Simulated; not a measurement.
# B_Al (0) in a 72-atom cell of AlN (P6_3mc), part 2 of 2

Aim: the structure, spin and electronic states of B_Al in AlN (P6_3mc) with charge 0. The model is a cell of 72 host atoms with 1 Al taken out and 1 B put in.

Plane-wave PAW DFT, r2SCAN; relaxation and single points of a defect supercell.

So far: Set-up; Relaxation, r2SCAN.

### 3. Single point

Level of this step: plane-wave PAW DFT, r2SCAN; single point of a neutral defect supercell on the structure relaxed with r2SCAN; PAW set soft_1.

The relaxed structure is kept and the sampling changed to a 2×2×2 shifted mesh. This run also reports how far each state near the gap is spread.

The sampling is now a 2×2×2 shifted mesh.

File q0.point/input.yaml:

```yaml
crystal:
  checkpoint: "../q0.relax.run"
  host: checkpoint
basis:
  ecutwfc: 500
  xc_grid: 2
hamiltonian:
  xc: r2scan
  pseudopotentials: { kind: paw, paw: { folder: soft_1 } }
kpoints:
  mp_grid: { grid: [2, 2, 2], shift: [0.5, 0.5, 0.5] }
scf:
  occupations: { method: fermi_dirac, width: 0.01 }
  max_iter: 100
output:
  forces: true
  eigenvalues: true
  charged_corrections:
    epsilon: [4.49, 4.49, 4.72]
    static_epsilon: [8.15, 8.15, 9.65]
    defect_position: [0.444444, 0.555556, 0.499602]
  eigenstates: { localisation: true }
  populations: true
  band_densities: [{ bands: [v1, v1] }, { bands: [c1, c1] }]
  write_density: true
  write_potential: true
  volumetric_format: npy
checkpoint:
  read: "../q0.relax.run"
  write: "../q0.point.run"
  compress: false
  write_wavefunctions: false
  write_every: 100000
```

Run with:

```console
> dft run input.yaml --threads 4 --pin off --max-ram 7536MiB --backend cpu --events-out ev --progress --plain --runs-dir out
```

Numbers of over 12 decimals in the logs are rounded to 6 here.

Output:

```text
[...]
crystal.checkpoint: the structure is that of <dir>, a `relax` run, at its step 6: its result, under r2scan at a charge of 0 e; 72 atoms read, 0 with a starting moment; crystal.structure_sha256 for this input is
[...]
Crystal: 72 atoms, lattice volume = 748.907 Å³
Basis set: ecut = 500 eV, 18913 PW (Γ), exchange–correlation on 144×144×150 points (8 copies of the dense FFT grid, shifted against one another)
Bands: 216, of which v1, the nominal top of the filled ones, is band 144 counted from 1 (143 counted from 0)
Symmetry: 1 space group operations
[...]
k-points: 4 of 8 (time reversal used)
[...]
SCF iter   6: F=-33039.005777 eV  HF=-33039.005777 eV  |F-HF|=1.42e-8  |Δ(HF+E_count)|=   2.62e-7  Δρ=2.88e-6  dr2=4.47e-8  dr2_τ=6.02e-9  ethr=3.47e-11  ⟨swp⟩=8.8  Hψ=5487  notcnv=0
SCF 1 converged in 6 iterations: F = -33039.005777 eV  dr2 = 4.47e-8
[...]
SCF converged after 6 iterations
Free energy (F): -33039.005777 eV
[...]
Internal energy: -33039.005777 eV  (E = F + TS)
E sigma→0 (E₀):  -33039.005777 eV
Fermi energy:    9.461423 eV
[...]
--- Forces (eV/Å), atoms counted from 1 ---
  atom   1  Al     0.02973301    -0.01332815    -0.01893074
  atom   2  Al    -0.02517249     0.02273180    -0.02485190
  [... 6 atoms left out ...]
  atom   9  Al     0.03015185    -0.00915793    -0.02357910
  [... 1 atom left out ...]
  atom  11  N      0.03463289    -0.07837129     0.03844001
  [... 1 atom left out ...]
  atom  13  Al     0.02258064    -0.01541142    -0.02067614
  [... 20 atoms left out ...]
  atom  34  B     -0.03383539     0.01528067    -0.02591309
  atom  35  N      0.00233903    -0.00058015     0.02799818
  [... 1 atom left out ...]
  atom  37  Al     0.02983730    -0.01669878    -0.01650968
  [... 2 atoms left out ...]
  atom  40  N     -0.03583682     0.02138205    -0.00269192
  atom  41  Al     0.02325002    -0.01942772    -0.02075951
  [... 1 atom left out ...]
  atom  43  N      0.08427645     0.01426841     0.03893432
  [... 1 atom left out ...]
  atom  45  Al     0.02555165    -0.01128107    -0.02284709
  [... 27 atoms left out ...]
  max |Σ_I F_I| component: 3.70e-3 eV/Å
--- Band table (eV) ---
[...]
[... further k-points left out ...]
--- Löwdin populations: 72 sites ---
  site symbol       q [e]
     0     Al      1.8686
     1     Al      1.8717
  [... 6 atoms left out ...]
     8     Al      1.8754
  [... 1 atom left out ...]
    10      N      5.8689
  [... 1 atom left out ...]
    12     Al      1.8665
  [... 20 atoms left out ...]
    33      B      2.6238
    34      N      5.8680
  [... 1 atom left out ...]
    36     Al      1.8668
  [... 2 atoms left out ...]
    39      N      5.8741
    40     Al      1.8754
  [... 1 atom left out ...]
    42      N      5.8687
  [... 1 atom left out ...]
    44     Al      1.8665
  [... 27 atoms left out ...]
  spilling = 0.008249 (of n_electrons = 288.000000)
--- Band densities, each state counted as filled ---
  window                                       electrons  max residual (eV)  cut levels
  bands: [v1, v1]                               2.000000             2.6e-9           0
  bands: [c1, c1]                               2.000000             8.8e-5           0
```

The job ended after 85 s (4 threads of Arm Neoverse V1, shared host; peak memory 3.9 GiB; 5.5 min of CPU time).

Under r2SCAN at a 2×2×2 shifted mesh the largest force component on this structure is 0.08 eV/Å.

States next to the filling edge at the first k-point, on the run's own zero (eigenstates.tsv). The participation number counts the atoms that a state is spread over, of 72; bands count from 0.

```
spin  band  energy (eV)  occupation  participation  largest share on  share
both   138        6.302        2.00           40.6               N40   0.06
both   139        6.340        2.00           37.4               N35   0.07
both   140        6.500        2.00           42.9               N19   0.04
both   141        6.522        2.00           38.0               N35   0.06
both   142        6.532        2.00           38.5               N11   0.05
both   143        6.652        2.00           43.9               N35   0.04
both   144       12.607        0.00           57.8               B34   0.03
both   145       12.735        0.00           65.2              Al41   0.03
both   146       12.826        0.00           63.6              Al30   0.03
both   147       13.005        0.00           65.7              Al50   0.03
both   148       13.053        0.00           65.6              Al10   0.02
```

Under r2SCAN at the first k-point of a 2×2×2 shifted mesh, the highest filled state is spread over 44 of 72 atoms, and the lowest empty one, 5.95 eV above it, is spread over 58 of 72 atoms.

Löwdin populations of the atoms near the centre, and their excess over far atoms of the same element, which can also hold differences between inequivalent host sites (the log counts sites from 0):

| atom | distance from the centre (Å) | electrons | excess |
| --- | --- | --- | --- |
| B34 | 0.04 | 2.624 | - |
| N43 | 1.68 | 5.869 | -0.195 |
| N11 | 1.68 | 5.869 | -0.195 |
| N35 | 1.68 | 5.868 | -0.196 |
| N40 | 1.69 | 5.874 | -0.190 |
| Al45 | 3.00 | 1.867 | -0.002 |
| Al13 | 3.00 | 1.867 | -0.002 |
| Al37 | 3.01 | 1.867 | -0.001 |

Smooth density of the highest filled band in the ac plane at fractional y = 0.556, through the centre, with atoms of Al and N and B within 0.45 Å of it.

Ten steps, logarithmic in the rise over the least value, from '0' (0.01 × 1e-2 Å⁻³) to '9' (7.22 × 1e-2 Å⁻³), each cell a mean:
```
10000122220001232210001222
10000122110001222100001221
10000122100000122100001222
00000011100000011100000111
12332100012221000013432000
35775310135554210246764201
36896410246886310257985311
36887410247886310257974200
25886310147996310247874200
14665200036875200035653100
01332012103552022112321000
10000234321222344310001222
10001233322222343210001222
10001233320002333210001121
10000134421002344210000122
00000023310000233100000111
02332101113432011013331000
24675310136775310246763100
25786310247996310247874200
25786310136985200147864100
25786310147996300147874100
13554200136775200135653000
01221000013442000012320000
10000122210001222100001222
```
Columns run along a (9.3 Å), rows up along c (10.0 Å). Atoms in or near the plane, at fractional coordinates: Al at (0.12, 0.50), N at (0.11, 0.19), Al at (0.11, 0.00), N at (0.11, 0.69), B at (0.44, 0.50), N at (0.44, 0.19), Al at (0.44, 0.00), N at (0.44, 0.67), Al at (0.77, 0.50), N at (0.78, 0.19), Al at (0.78, 0.00), N at (0.78, 0.69).

Smooth density of the lowest empty band in the ac plane at fractional y = 0.556, through the centre, with atoms of Al and N and B within 0.45 Å of it.

Ten steps, logarithmic in the rise over the least value, from '0' (0.01 × 1e-2 Å⁻³) to '9' (3.02 × 1e-2 Å⁻³), each cell a mean:
```
22212333321111111222122221
23332211024553100123332100
34443222356665310123333222
44333345666666543333333334
32212456666555554421112344
22332356654333454322431333
15775234436875233236764122
26876211047986201036874111
24664100025554000025652222
32222212223444310001212333
33222222457777520011223433
33221233468888622211224332
34442244369999635422334321
45665134258997435324554321
45665323346776312135654321
45555433344554211244544333
33233344432233222232223444
23554234321222121114553343
26886322215663111147985222
26886311026764011147874111
23554222113552122224542233
43323344332111233322234444
54324444443112333443245555
43213444442002222332124444
```
Columns run along a (9.3 Å), rows up along c (10.0 Å). Atoms in or near the plane, at fractional coordinates: Al at (0.12, 0.50), N at (0.11, 0.19), Al at (0.11, 0.00), N at (0.11, 0.69), B at (0.44, 0.50), N at (0.44, 0.19), Al at (0.44, 0.00), N at (0.44, 0.67), Al at (0.77, 0.50), N at (0.78, 0.19), Al at (0.78, 0.00), N at (0.78, 0.69).

Electrostatic potential energy in the ac plane at fractional y = 0.556, through the centre, with atoms of Al and N and B within 0.45 Å of it. With pseudopotentials it is smooth inside the atoms' cores, unlike the true potential.

Ten even steps from '_' (-36 eV) to '@' (11 eV), each cell a mean:
```
##**%%@@####@@@@@@####@@%%**##@@@@%%**%%@@##**%%@@@@
@@##******%%@@@@@@%%******##%%@@@@@@##******%%@@@@@@
@@@@%%%%@@@@@@@@@@@@%%%%%%@@@@@@@@@@@@%%%%%%@@@@@@@@
@@@@@@@@@@@@@@@@@@@@@@@@@@@@@@@@@@@@@@@@@@@@@@@@@@@@
@@@@@@@@@@@@%%%%%%@@@@@@@@@@@@%%%%%%@@@@@@@@@@%%%%%%
%%%%####%%%%##**##%%@@@@@@@@%%####%%@@%%**%%@@%%####
%%**..__==%%######%%**--==##%%####%%##::__::##%%####
@@++____::%%%%%%%%%%::____++@@%%%%@@##..__..##@@%%@@
@@%%==--**@@@@@@@@@@==....**@@@@@@@@%%++--++@@@@@@@@
@@%%####%%@@@@@@@@@@%%**##@@@@@@@@@@%%######@@@@@@@@
%%****##**##@@@@@@@@**----##@@@@@@%%****##**##@@@@@@
##**@@@@%%**%%@@@@%%::____==%%@@@@%%**@@@@%%**%%@@@@
%%**%%@@##**@@@@@@%%==....**@@@@@@%%**%%@@##**%%@@@@
@@##******%%@@@@@@@@%%####%%@@@@@@@@##******%%@@@@@@
@@@@%%%%%%@@@@@@@@@@@@@@@@@@@@@@@@@@@@%%%%%%@@@@@@@@
@@@@@@@@@@@@@@@@@@@@@@@@@@@@@@@@@@@@@@@@@@@@@@@@@@@@
@@@@@@@@@@@@%%##%%@@@@@@@@@@%%%%##%%@@@@@@@@@@%%%%%%
%%%%##**%%%%##**##%%%%####%%%%****%%%%##**%%@@%%####
%%**..__--%%%%####%%==....**%%####%%##::__::##%%####
@@++____::%%@@%%@@%%::____++@@@@@@@@##..__..##@@%%@@
@@%%++==##@@@@@@@@@@**--==##@@@@@@@@@@++--**@@@@@@@@
@@%%####%%@@@@@@@@@@%%####%%@@@@@@@@%%######%%@@@@@@
%%****##**##@@@@@@##**##****%%@@@@%%****##**##%%@@@@
##**@@@@##**%%@@@@**##@@@@**##@@@@%%**%%@@%%**%%@@@@
```
Columns run along a (9.3 Å; values clipped at the 3rd and 97th percentile), rows up along c (10.0 Å). Atoms in or near the plane, at fractional coordinates: Al at (0.12, 0.50), N at (0.11, 0.19), Al at (0.11, 0.00), N at (0.11, 0.69), B at (0.44, 0.50), N at (0.44, 0.19), Al at (0.44, 0.00), N at (0.44, 0.67), Al at (0.77, 0.50), N at (0.78, 0.19), Al at (0.78, 0.00), N at (0.78, 0.69).

From the caveats of place-levels on the r2SCAN run of this state at a 2×2×2 shifted mesh, each cut to its opening words:

- charge 0: its displacements don't fall off away from the defect: farther atoms stand 0.011 Å off the host's places

### 4. What came out

| Property | Result |
| --- | --- |
| charge | 0 |
| total moment | none, the run has no spin polarisation |
| energy gained in the first finished relaxation of this state as set up | 3.28 eV, from the randomly displaced start |
| largest displacement from the ideal sites | 0.21 Å |
| neighbours of B34 | N 1.65, N 1.69, N 1.70, N 1.70, Al 2.97, Al 2.97, Al 2.97 Å |
| move of B34 off its site | 0.04 Å |
| highest filled state at the first k-point | spread over 44 of 72 atoms |
| lowest empty state at the first k-point | 5.95 eV above it, spread over 58 of 72 atoms |

In words: At charge 0 the cell relaxes by 3.28 eV from its start (a figure that depends in part on that start) in its first finished relaxation; after the last one (r2SCAN) atoms stand up to 0.21 Å from the ideal sites; at the first k-point the highest filled state is spread over 44 of 72 atoms and the lowest empty one lies 5.95 eV above it. place-levels (r2SCAN) holds charge 0 at 0 μB, and puts (+1/0) at -0.01 eV (with band filling) and (0/−1) at 5.42 eV above the valence top, with a gap of 4.88 eV. The energy fell by 3.285 eV from the randomly displaced start; against the sites as typed, N40 ends farthest off, by 0.21 Å, once the mean shift is taken out. Keep in mind: r2SCAN makes the gap too small and tends to spread out bound carriers.

[Logs are printed without paths, hosts, clocks, repeated set-up lines and the standing remarks that a program may print on its own settings, such as how far it seeks lower states.]

[Hosts, paths, dates, database ids (printed as entryN), source tags and the programs' standing remarks are cut or masked in the printed files.]

[A defect's name tells the site on which it was built; relaxed atoms can leave that site.]

[For some hosts the program warned that the k-mesh of the response run may be too coarse for force constants and the static dielectric constant; such warnings are not shown here.]
